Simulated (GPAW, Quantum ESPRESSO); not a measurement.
## Core-hole calculation of the K K edge in KAgF3 (Cmmm)

What does one-electron theory with a core hole give for the K K edge of KAgF3 (Cmmm)?

Program: GPAW 26.7.0. Level of theory: X-ray absorption from dipole matrix elements to empty bands, plane-wave PAW LDA. Results are calculated unless marked as measured.

Most raw output is cut from this account.

**1. The starting structure**

Symmetry: Cmmm, No. 65, orthorhombic system. The conventional cell has a = 6.186 Å, b = 6.270 Å, c = 4.150 Å, α = 90.00°, β = 90.00°, γ = 90.00°. Nearest to Ag lie 6 F at 2.08 to 2.20 Å. K has 12 F at 3.03 to 3.13 Å nearest. Nearest to F lie 2 Ag at 2.08 Å and 4 K at 3.09 to 3.13 Å. Nearest to F lie 2 Ag at 2.20 Å and 4 K at 3.03 Å. Farther neighbours and most contacts between anions are not listed.

As a file:

```xyz
5
Lattice="3.0930 -3.1350 0.0000 3.0930 3.1350 0.0000 0.0000 0.0000 4.1500" Properties=species:S:1:pos:R:3 pbc="T T T"
Ag    3.0930    0.0000    0.0000
K     0.0000    0.0000    2.0750
F     3.0930    0.0000    2.0750
F     1.5465    1.5675    0.0000
F     1.5465   -1.5675    0.0000
```

**2. Ground state of the crystal**

A plain self-consistent run shows whether there is a gap, which decides the set-up of the core-hole run.

scf.py

```python
import numpy as np
from ase import Atoms
from ase.parallel import parprint, paropen
from gpaw import GPAW, PW, FermiDirac, Mixer, MixerDif, setup_paths
from gpaw.test import gen
setup_paths.insert(0, '.')
gen('K', name='nch1s', xcname='LDA', corehole=(1, 0, 0), write_xml=True)
from gpaw.mpi import world
world.barrier()

atoms = Atoms('AgKF3',
    cell=[[3.093, -3.135, 0],
     [3.093, 3.135, 0],
     [0, 0, 4.15]],
    scaled_positions=[[0.5, 0.5, 0],
     [0, 0, 0.5],
     [0.5, 0.5, 0.5],
     [0, 0.5, 0],
     [0.5, 0, 0]],
    pbc=True)
atoms.calc = calc = GPAW(legacy_gpaw=True, mode=PW(500, force_complex_dtype=True), xc='LDA', setups={1: 'nch1s'},
    kpts={'size': (6, 6, 6), 'gamma': True}, occupations=FermiDirac(0.05),
    charge=0, mixer=Mixer(0.1, 5, 50), maxiter=150,
    convergence={'density': 0.0001, 'eigenstates': 1e-6}, txt='scf.txt')
energy = atoms.get_potential_energy() + calc.get_reference_energy()
ef = calc.get_fermi_level()
out = dict(energy=energy, fermi=ef, forces=atoms.get_forces().tolist())
parprint(f'all-electron energy {energy:.4f} eV, Fermi level {ef:.4f} eV')
ev = np.array([[calc.get_eigenvalues(k, s) for k in range(len(calc.get_ibz_k_points()))] for s in range(calc.get_number_of_spins())])
out['homo'], out['lumo'], out['counts'] = ev[ev < ef].max(), ev[ev > ef].min(), sorted(set((ev < ef).sum((0, 2)).tolist()))
out['filled'] = (ev[:, 0] < ef).sum(1).tolist()
import json
with paropen('out.json', 'w') as f:
    json.dump(out, f)
```

Command:

```console
$ OMP_NUM_THREADS=1 mpirun -n 4 gpaw python scf.py
```

The mesh shows no gap, so the system is treated as a metal and the core electron is put at the Fermi level (neutral cell).

**3. Spectrum without a core hole, K atom 2**

This cheap baseline ignores the attraction of the hole: it shows the absorber's empty states as they are in the ground state. The data set with a hole of occupation 0 only carries the core orbital.

The absorber has 8 F at 3.03 Å, 2 F at 3.09 Å and 2 F at 3.13 Å (distorted cuboctahedral, site symmetry mmm).

xas.py

```python
import numpy as np
from ase import Atoms
from ase.parallel import parprint, paropen
from gpaw import GPAW, PW, FermiDirac, Mixer, MixerDif, setup_paths
from gpaw.test import gen
setup_paths.insert(0, '.')
gen('K', name='nch1s', xcname='LDA', corehole=(1, 0, 0), write_xml=True)
from gpaw.mpi import world
world.barrier()

atoms = Atoms('AgKF3',
    cell=[[3.093, -3.135, 0],
     [3.093, 3.135, 0],
     [0, 0, 4.15]],
    scaled_positions=[[0.5, 0.5, 0],
     [0, 0, 0.5],
     [0.5, 0.5, 0.5],
     [0, 0.5, 0],
     [0.5, 0, 0]],
    pbc=True)
atoms.calc = calc = GPAW(legacy_gpaw=True, mode=PW(500, force_complex_dtype=True), xc='LDA', setups={1: 'nch1s'},
    kpts={'size': (8, 8, 8), 'gamma': True}, occupations=FermiDirac(0.1),
    charge=0, mixer=Mixer(0.1, 5, 50), maxiter=150,
    convergence={'density': 0.0001, 'eigenstates': 1e-6}, txt='scf.txt')
energy = atoms.get_potential_energy() + calc.get_reference_energy()
ef = calc.get_fermi_level()
out = dict(energy=energy, fermi=ef, forces=atoms.get_forces().tolist())
parprint(f'all-electron energy {energy:.4f} eV, Fermi level {ef:.4f} eV')
ev = np.array([[calc.get_eigenvalues(k, s) for k in range(len(calc.get_ibz_k_points()))] for s in range(calc.get_number_of_spins())])
out['homo'], out['lumo'], out['counts'] = ev[ev < ef].max(), ev[ev > ef].min(), sorted(set((ev < ef).sum((0, 2)).tolist()))
out['filled'] = (ev[:, 0] < ef).sum(1).tolist()

from ase.units import Ha
from gpaw.xas import dipole_matrix_elements
nb = int(calc.get_number_of_electrons() / 2) + 51
top, nb = nb, nb + 8 + nb // 12
nscf = calc.fixed_density(kpts={'size': (6, 6, 7), 'gamma': True}, nbands=nb,
    convergence={'bands': top, 'eigenstates': 1e-5}, maxiter=60, txt='nscf.txt')
cell = atoms.cell.array
ops = [cell.T @ U.T @ np.linalg.inv(cell.T) for U in nscf.wfs.kd.symmetry.op_scc]
E = np.arange(-25, 34, 0.1)
fwhm = np.interp(E, [4, 25], [0.9, 3.5])
Y, X, zero, highest = 0, 0, 1e9, 1e9
for spin in range(nscf.get_number_of_spins()):
    wfs = nscf.wfs
    A = dipole_matrix_elements(wfs.setups[1])
    eps = np.zeros((wfs.kd.nibzkpts, nb))
    d = np.zeros((3, A.shape[1], wfs.kd.nibzkpts, nb), complex)
    for kpt in wfs.kpt_u:
        if kpt.s == spin and 1 in kpt.P_ani:
            eps[kpt.k] = kpt.eps_n * Ha
            d[:, :, kpt.k] = (kpt.weight * wfs.nspins / 2) ** 0.5 * np.inner(A, kpt.P_ani[1])
    world.sum(eps)
    world.sum(d)
    T = np.einsum('amkn,bmkn->abkn', d, d.conj()).real
    T = sum(np.einsum('ai,ijkn,bj->abkn', R, T, R) for R in ops) / len(ops)
    empty = eps > ef
    zero, highest = min(zero, eps[empty].min()), min(highest, eps[:, top - 1].min())
    lines = [(eps, T, empty)] if spin == 0 else lines + [(eps, T, empty)]
for eps, T, empty in lines:
    f = np.einsum('aakn->akn', T).reshape(3, -1)
    x = eps.ravel() - zero
    w = np.interp(x, E, fwhm) / 2.35482
    g = np.exp(-0.5 * ((E[:, None] - x) / w) ** 2) / (w * (2 * np.pi) ** 0.5)
    Y = Y + (f * empty.ravel()) @ g.T
    X = X + (f * ~empty.ravel()) @ g.T
out.update(E=E.round(2).tolist(), xas=Y.tolist(), xes=X.tolist(), zero=zero, valid=highest - zero, nk=len(eps), nb=nb)
for i in range(0, len(E), 10):
    parprint(f'{E[i]:7.2f}', *(f'{v:10.3e}' for v in Y[:, i]))
import json
with paropen('out.json', 'w') as f:
    json.dump(out, f)
```

Command:

```console
$ OMP_NUM_THREADS=1 mpirun -n 4 gpaw python xas.py
```

The K K spectrum, K atom 2, no core hole (energy from the lowest empty level; intensity scaled to a mean of 1 over the first 20 eV; polarised curves are means over the symmetry-equivalent atoms):

```csv
E (eV),isotropic,ε ∥ x,ε ∥ y,ε ∥ z
-2.0,0.00,0.00,0.00,0.00
-1.5,0.00,0.00,0.00,0.00
-1.0,0.00,0.00,0.00,0.00
-0.5,0.00,0.00,0.00,0.00
0.0,0.00,0.00,0.00,0.00
0.5,0.00,0.00,0.00,0.00
1.0,0.00,0.00,0.00,0.00
1.5,0.00,0.00,0.00,0.00
2.0,0.00,0.00,0.00,0.00
2.5,0.01,0.01,0.01,0.01
3.0,0.03,0.03,0.03,0.02
3.5,0.06,0.06,0.06,0.06
4.0,0.15,0.15,0.15,0.13
4.5,0.24,0.26,0.25,0.20
5.0,0.35,0.36,0.35,0.33
5.5,0.45,0.46,0.44,0.46
6.0,0.49,0.47,0.45,0.54
6.5,0.60,0.56,0.55,0.68
7.0,0.83,0.77,0.78,0.93
7.5,0.97,0.90,0.94,1.08
8.0,0.92,0.84,0.88,1.04
8.5,0.82,0.73,0.78,0.96
9.0,0.87,0.79,0.84,0.99
9.5,1.09,1.08,1.13,1.06
10.0,1.43,1.58,1.64,1.08
10.5,1.87,2.17,2.24,1.19
11.0,2.32,2.69,2.76,1.51
11.5,2.74,3.07,3.12,2.04
12.0,3.06,3.25,3.24,2.68
12.5,3.12,3.12,3.05,3.20
13.0,2.85,2.68,2.56,3.32
13.5,2.38,2.10,1.99,3.04
14.0,1.88,1.59,1.49,2.57
14.5,1.47,1.22,1.15,2.06
15.0,1.14,0.96,0.91,1.56
15.5,0.88,0.78,0.74,1.11
16.0,0.69,0.67,0.63,0.76
16.5,0.58,0.63,0.60,0.53
17.0,0.58,0.66,0.64,0.43
17.5,0.65,0.74,0.75,0.45
18.0,0.77,0.86,0.87,0.57
18.5,0.91,0.99,0.99,0.75
19.0,1.03,1.08,1.08,0.94
19.5,1.11,1.14,1.11,1.09
20.0,1.13,1.14,1.09,1.17
20.5,1.11,1.10,1.05,1.17
21.0,1.06,1.05,1.00,1.12
21.5,1.00,1.00,0.97,1.04
22.0,0.97,0.97,0.96,0.98
22.5,0.96,0.96,0.97,0.95
23.0,0.97,0.96,0.99,0.96
23.5,0.99,0.97,1.01,1.00
24.0,1.01,0.97,1.02,1.05
24.5,1.01,0.96,1.00,1.09
25.0,0.99,0.92,0.97,1.09
25.5,0.95,0.88,0.92,1.07
26.0,0.91,0.83,0.88,1.00
26.5,0.86,0.81,0.86,0.92
27.0,0.84,0.81,0.86,0.84
27.5,0.85,0.84,0.91,0.79
28.0,0.90,0.92,1.00,0.79
28.5,1.01,1.04,1.13,0.85
29.0,1.16,1.20,1.31,0.98
29.5,1.36,1.40,1.53,1.17
30.0,1.59,1.62,1.76,1.39
30.5,1.81,1.84,1.98,1.62
31.0,2.01,2.04,2.15,1.84
31.5,2.15,2.18,2.27,2.01
32.0,2.23,2.25,2.31,2.12
```

Main maxima below 30 eV (height): 7.6 eV (0.98), 12.3 eV (3.13) and 20.0 eV (1.13). A K edge sees empty p states on the absorber.

The same matrix elements for filled bands give the K K emission of K atom 2 (ground-state approximation; energy from the lowest empty level, largest value 1):

| E (eV) | emission |
| --- | --- |
| -24.00 | 0.00 |
| -23.25 | 0.00 |
| -22.50 | 0.00 |
| -21.75 | 0.00 |
| -21.00 | 0.00 |
| -20.25 | 0.00 |
| -19.50 | 0.00 |
| -18.75 | 0.00 |
| -18.00 | 0.00 |
| -17.25 | 0.00 |
| -16.50 | 0.00 |
| -15.75 | 0.00 |
| -15.00 | 0.00 |
| -14.25 | 0.00 |
| -13.50 | 0.00 |
| -12.75 | 0.17 |
| -12.00 | 1.00 |
| -11.25 | 0.14 |
| -10.50 | 0.00 |
| -9.75 | 0.00 |
| -9.00 | 0.00 |
| -8.25 | 0.00 |
| -7.50 | 0.00 |
| -6.75 | 0.00 |
| -6.00 | 0.00 |
| -5.25 | 0.00 |
| -4.50 | 0.01 |
| -3.75 | 0.00 |
| -3.00 | 0.00 |
| -2.25 | 0.00 |
| -1.50 | 0.00 |
| -0.75 | 0.00 |
| 0.00 | 0.00 |
| 0.75 | 0.00 |
| 1.50 | 0.00 |
| 2.25 | 0.00 |
| 3.00 | 0.00 |

Emission maxima: -12.0 eV (1.00).

**4. Reference energy of the supercell**

The photon energy needs a difference of total energies, so the cell and mesh of the coming hole run are first run without a hole.

Changes to scf.py since step 2:

```diff
@@ -10,14 +10,19 @@
 
-atoms = Atoms('AgKF3',
-    cell=[[3.093, -3.135, 0],
-     [3.093, 3.135, 0],
-     [0, 0, 4.15]],
-    scaled_positions=[[0.5, 0.5, 0],
-     [0, 0, 0.5],
-     [0.5, 0.5, 0.5],
-     [0, 0.5, 0],
-     [0.5, 0, 0]],
+atoms = Atoms('Ag2K2F6',
+    cell=[[3.093, -3.135, 4.15],
+     [3.093, 3.135, 4.15],
+     [-3.093, -3.135, 4.15]],
+    scaled_positions=[[0.5, 0, 0.5],
+     [0.5, 0.5, 0],
+     [0, 0.25, 0.25],
+     [0, 0.75, 0.75],
+     [0.5, 0.25, 0.75],
+     [0.5, 0.75, 0.25],
+     [0, 0.25, 0.75],
+     [0, 0.75, 0.25],
+     [0.5, 0.75, 0.75],
+     [0.5, 0.25, 0.25]],
     pbc=True)
-atoms.calc = calc = GPAW(legacy_gpaw=True, mode=PW(500, force_complex_dtype=True), xc='LDA', setups={1: 'nch1s'},
-    kpts={'size': (6, 6, 6), 'gamma': True}, occupations=FermiDirac(0.05),
+atoms.calc = calc = GPAW(legacy_gpaw=True, mode=PW(500, force_complex_dtype=True), xc='LDA', setups={2: 'nch1s'},
+    kpts={'size': (5, 5, 5), 'gamma': True}, occupations=FermiDirac(0.1),
     charge=0, mixer=Mixer(0.1, 5, 50), maxiter=150,
```

Command:

```console
$ OMP_NUM_THREADS=1 mpirun -n 4 gpaw python scf.py
```

Hardware: 4 MPI ranks.

Reference energy: -337846.148 eV with the cores included.

**5. Spectrum with XCH, K atom 2**

The holes are 6.1 Å apart. In GPAW the data set carries the hole's charge, so charge=0 means a charged cell and charge=-1 a neutral one. The excited electron is kept in the cell, where it fills the lowest empty states and screens the hole. After the field has converged, empty bands are computed with the density fixed and the dipole matrix elements are summed.

Changes to xas.py since step 3:

```diff
@@ -6,3 +6,3 @@
 setup_paths.insert(0, '.')
-gen('K', name='nch1s', xcname='LDA', corehole=(1, 0, 0), write_xml=True)
+gen('K', name='fch1s', xcname='LDA', corehole=(1, 0, 1), write_xml=True)
 from gpaw.mpi import world
@@ -10,15 +10,20 @@
 
-atoms = Atoms('AgKF3',
-    cell=[[3.093, -3.135, 0],
-     [3.093, 3.135, 0],
-     [0, 0, 4.15]],
-    scaled_positions=[[0.5, 0.5, 0],
-     [0, 0, 0.5],
-     [0.5, 0.5, 0.5],
-     [0, 0.5, 0],
-     [0.5, 0, 0]],
+atoms = Atoms('Ag2K2F6',
+    cell=[[3.093, -3.135, 4.15],
+     [3.093, 3.135, 4.15],
+     [-3.093, -3.135, 4.15]],
+    scaled_positions=[[0.5, 0, 0.5],
+     [0.5, 0.5, 0],
+     [0, 0.25, 0.25],
+     [0, 0.75, 0.75],
+     [0.5, 0.25, 0.75],
+     [0.5, 0.75, 0.25],
+     [0, 0.25, 0.75],
+     [0, 0.75, 0.25],
+     [0.5, 0.75, 0.75],
+     [0.5, 0.25, 0.25]],
     pbc=True)
-atoms.calc = calc = GPAW(legacy_gpaw=True, mode=PW(500, force_complex_dtype=True), xc='LDA', setups={1: 'nch1s'},
-    kpts={'size': (8, 8, 8), 'gamma': True}, occupations=FermiDirac(0.1),
-    charge=0, mixer=Mixer(0.1, 5, 50), maxiter=150,
+atoms.calc = calc = GPAW(legacy_gpaw=True, mode=PW(500, force_complex_dtype=True), xc='LDA', setups={2: 'fch1s'},
+    kpts={'size': (5, 5, 5), 'gamma': True}, occupations=FermiDirac(0.1),
+    charge=-1, mixer=Mixer(0.1, 5, 50), maxiter=150,
     convergence={'density': 0.0001, 'eigenstates': 1e-6}, txt='scf.txt')
@@ -34,5 +39,5 @@
 from gpaw.xas import dipole_matrix_elements
-nb = int(calc.get_number_of_electrons() / 2) + 51
+nb = int(calc.get_number_of_electrons() / 2) + 99
 top, nb = nb, nb + 8 + nb // 12
-nscf = calc.fixed_density(kpts={'size': (6, 6, 7), 'gamma': True}, nbands=nb,
+nscf = calc.fixed_density(kpts={'size': (6, 6, 6), 'gamma': True}, nbands=nb,
     convergence={'bands': top, 'eigenstates': 1e-5}, maxiter=60, txt='nscf.txt')
@@ -40,3 +45,3 @@
 ops = [cell.T @ U.T @ np.linalg.inv(cell.T) for U in nscf.wfs.kd.symmetry.op_scc]
-E = np.arange(-25, 34, 0.1)
+E = np.arange(-6, 34, 0.1)
 fwhm = np.interp(E, [4, 25], [0.9, 3.5])
@@ -45,3 +50,3 @@
     wfs = nscf.wfs
-    A = dipole_matrix_elements(wfs.setups[1])
+    A = dipole_matrix_elements(wfs.setups[2])
     eps = np.zeros((wfs.kd.nibzkpts, nb))
@@ -49,5 +54,5 @@
     for kpt in wfs.kpt_u:
-        if kpt.s == spin and 1 in kpt.P_ani:
+        if kpt.s == spin and 2 in kpt.P_ani:
             eps[kpt.k] = kpt.eps_n * Ha
-            d[:, :, kpt.k] = (kpt.weight * wfs.nspins / 2) ** 0.5 * np.inner(A, kpt.P_ani[1])
+            d[:, :, kpt.k] = (kpt.weight * wfs.nspins / 2) ** 0.5 * np.inner(A, kpt.P_ani[2])
     world.sum(eps)
```

Command:

```console
$ OMP_NUM_THREADS=1 mpirun -n 4 gpaw python xas.py
```

The K K spectrum, K atom 2, excited-electron core hole (neutral cell) (energy from the lowest empty level; intensity scaled to a mean of 1 over the first 20 eV; polarised curves are means over the symmetry-equivalent atoms):

| E (eV) | isotropic | ε ∥ x | ε ∥ y | ε ∥ z |
| --- | --- | --- | --- | --- |
| -2.0 | 0.00 | 0.00 | 0.00 | 0.00 |
| -1.4 | 0.00 | 0.00 | 0.00 | 0.00 |
| -0.8 | 0.00 | 0.00 | 0.00 | 0.00 |
| -0.2 | 0.00 | 0.00 | 0.00 | 0.00 |
| 0.4 | 0.01 | 0.01 | 0.01 | 0.01 |
| 1.0 | 0.04 | 0.04 | 0.04 | 0.04 |
| 1.6 | 0.12 | 0.12 | 0.12 | 0.11 |
| 2.2 | 0.22 | 0.22 | 0.22 | 0.22 |
| 2.8 | 0.21 | 0.22 | 0.21 | 0.21 |
| 3.4 | 0.53 | 0.55 | 0.55 | 0.49 |
| 4.0 | 1.08 | 1.06 | 1.07 | 1.11 |
| 4.6 | 1.68 | 1.59 | 1.62 | 1.85 |
| 5.2 | 2.38 | 2.25 | 2.30 | 2.59 |
| 5.8 | 1.71 | 1.65 | 1.69 | 1.79 |
| 6.4 | 1.14 | 1.16 | 1.24 | 1.01 |
| 7.0 | 1.62 | 1.76 | 1.83 | 1.27 |
| 7.6 | 2.21 | 2.49 | 2.51 | 1.62 |
| 8.2 | 2.43 | 2.76 | 2.73 | 1.80 |
| 8.8 | 2.36 | 2.56 | 2.45 | 2.07 |
| 9.4 | 2.16 | 2.12 | 2.00 | 2.36 |
| 10.0 | 1.83 | 1.59 | 1.51 | 2.39 |
| 10.6 | 1.28 | 0.97 | 0.95 | 1.94 |
| 11.2 | 0.83 | 0.60 | 0.60 | 1.29 |
| 11.8 | 0.66 | 0.55 | 0.54 | 0.88 |
| 12.4 | 0.60 | 0.56 | 0.54 | 0.70 |
| 13.0 | 0.51 | 0.49 | 0.47 | 0.56 |
| 13.6 | 0.40 | 0.41 | 0.40 | 0.40 |
| 14.2 | 0.37 | 0.41 | 0.40 | 0.29 |
| 14.8 | 0.41 | 0.47 | 0.47 | 0.28 |
| 15.4 | 0.49 | 0.56 | 0.57 | 0.35 |
| 16.0 | 0.61 | 0.67 | 0.67 | 0.48 |
| 16.6 | 0.73 | 0.77 | 0.77 | 0.64 |
| 17.2 | 0.82 | 0.85 | 0.83 | 0.79 |
| 17.8 | 0.88 | 0.89 | 0.87 | 0.87 |
| 18.4 | 0.90 | 0.91 | 0.90 | 0.89 |
| 19.0 | 0.92 | 0.92 | 0.94 | 0.89 |
| 19.6 | 0.95 | 0.96 | 0.99 | 0.92 |
| 20.2 | 0.99 | 0.98 | 1.03 | 0.97 |
| 20.8 | 1.01 | 0.98 | 1.03 | 1.02 |
| 21.4 | 1.00 | 0.94 | 1.00 | 1.05 |
| 22.0 | 0.96 | 0.89 | 0.94 | 1.05 |
| 22.6 | 0.90 | 0.83 | 0.88 | 1.00 |
| 23.2 | 0.85 | 0.79 | 0.84 | 0.93 |
| 23.8 | 0.82 | 0.79 | 0.84 | 0.85 |
| 24.4 | 0.83 | 0.83 | 0.88 | 0.79 |
| 25.0 | 0.89 | 0.91 | 0.96 | 0.79 |
| 25.6 | 1.00 | 1.04 | 1.11 | 0.85 |
| 26.2 | 1.17 | 1.22 | 1.31 | 0.98 |
| 26.8 | 1.39 | 1.45 | 1.55 | 1.16 |
| 27.4 | 1.62 | 1.69 | 1.79 | 1.38 |
| 28.0 | 1.83 | 1.91 | 1.97 | 1.61 |
| 28.6 | 1.96 | 2.03 | 2.04 | 1.80 |
| 29.2 | 1.97 | 2.03 | 1.97 | 1.90 |
| 29.8 | 1.87 | 1.90 | 1.79 | 1.90 |
| 30.4 | 1.69 | 1.71 | 1.56 | 1.79 |
| 31.0 | 1.49 | 1.50 | 1.35 | 1.61 |
| 31.6 | 1.30 | 1.33 | 1.19 | 1.40 |

Main maxima below 30 eV (height): 5.2 eV (2.38), 8.3 eV (2.44), 20.8 eV (1.01) and 29.0 eV (1.98). 

The total-energy difference is 3610.60 eV. One term is added: -19.73 eV, since the hole is spin-paired here and a spin-polarised one costs that much less in the free atom (computed apart). The photon energy is then 3590.87 eV. The tabulated edge of the element is 3608.4 eV. The functional leaves an error in such absolute values: in the free atom LDA prices this hole 11.1 eV below PBE (computed apart), and PBE is itself good to a few eV.

**6. What the core hole does**

Both curves are counted from their own zero, so only the shift of weight within the empty states shows.

```csv
E (eV),no hole,XCH
-2.0,0.00,0.00
-1.0,0.00,0.00
0.0,0.00,0.00
1.0,0.00,0.04
2.0,0.00,0.20
3.0,0.03,0.25
4.0,0.15,1.08
5.0,0.35,2.25
6.0,0.49,1.38
7.0,0.83,1.62
8.0,0.92,2.40
9.0,0.87,2.30
10.0,1.43,1.83
11.0,2.32,0.95
12.0,3.06,0.63
13.0,2.85,0.51
14.0,1.88,0.37
15.0,1.14,0.43
16.0,0.69,0.61
17.0,0.58,0.80
18.0,0.77,0.89
19.0,1.03,0.92
20.0,1.13,0.98
21.0,1.06,1.01
22.0,0.97,0.96
23.0,0.97,0.87
24.0,1.01,0.82
25.0,0.99,0.89
26.0,0.91,1.11
27.0,0.84,1.46
28.0,0.90,1.83
29.0,1.16,1.98
30.0,1.59,1.81
31.0,2.01,1.49
32.0,2.23,1.20
```

With each curve scaled to its own mean, the area from −2 to 6 eV with the hole is 4.6 against 0.8, and the centre of weight from −1 to 20 eV moves by -2.6 eV: the hole pulls the absorber's empty states down.

**7. Runs not followed above**

These runs aren't followed: redraws of a spectrum that repeat one shown, runs with a planted fault or a state judged unsound, or a program's part that gave no sound spectrum.

| program | step | status | elapsed |
| --- | --- | --- | --- |
| Quantum ESPRESSO | ground state | crashed | 11 s |

**8. What came out**

```yaml
absorber_and_edge: K K, atom 2 of the ground-state input (counted from 1)
surroundings: 8 F at 3.03 Å, 2 F at 3.09 Å and 2 F at 3.13 Å (distorted cuboctahedral, site symmetry mmm)
highest_intensity_below_24_ev: 8.3 eV above the zero, height 2.44
photon_energy_of_the_zero_with_the_added_terms: 3590.9 eV (raw 3610.6 eV; LDA puts this hole about 11 eV below PBE, itself good to a few eV)
```

In words: The K K edge of atom 2, with 8 F at 3.03 Å, 2 F at 3.09 Å and 2 F at 3.13 Å (distorted cuboctahedral, site symmetry mmm), has its highest intensity of the first 24 eV at 8.3 eV above the zero, near 3599 eV in photon energy (LDA puts this hole about 11 eV below PBE, itself good to a few eV), 2.4 times the mean level of the first 20 eV (Gaussian full width 0.9 eV up to 4 eV, rising linearly to 3.5 eV at 25 eV). With each curve scaled to its own mean, the area from −2 to 6 eV with the hole is 4.6 against 0.8, and the centre of weight from −1 to 20 eV moves by -2.6 eV: the hole pulls the absorber's empty states down. At the K K edge of atom 2 polarisation matters most near 10.4 eV, where the curves differ by 1.0 on this scale. The same cell was also set up in Quantum ESPRESSO; that part failed, was judged unsound or used a data set known to give false states; its runs are listed without their results. 1 further run of this session is left out of this account as redundant. The primitive cell holds an odd number of electrons, so a spin-paired run has to come out metallic; that is right for a metal, but some such compounds are magnetic or distorted insulators. The holes are only 6.1 Å apart, so the shape is probably not converged with cell size; no larger cell was run here. The mesh is coarse (0.24 Å⁻¹ between points), so small maxima may be mesh ripples. Lifetime broadening is put in by hand, and intensities beyond about 20 eV depend on it and on the partial waves. The structure is a published determination, not relaxed.

[Logs are printed without paths, hosts, clocks, repeated set-up lines and the standing remarks that a program may print on its own settings, such as how far it seeks lower states.]

[Hosts, paths, dates, database ids (printed as entryN), source tags and the programs' standing remarks are cut or masked in the printed files.]

[Lists of maxima count a maximum above −3 eV only where it reaches 4 % of the highest in the window and stands out from its surroundings by 2 % of it (1.5 % where it reaches 55 %); shoulders and weaker maxima are passed over, and of the rest the first, up to two pre-edge ones and the few strongest are named.]

[This study's Quantum ESPRESSO runs used version 7.5.]
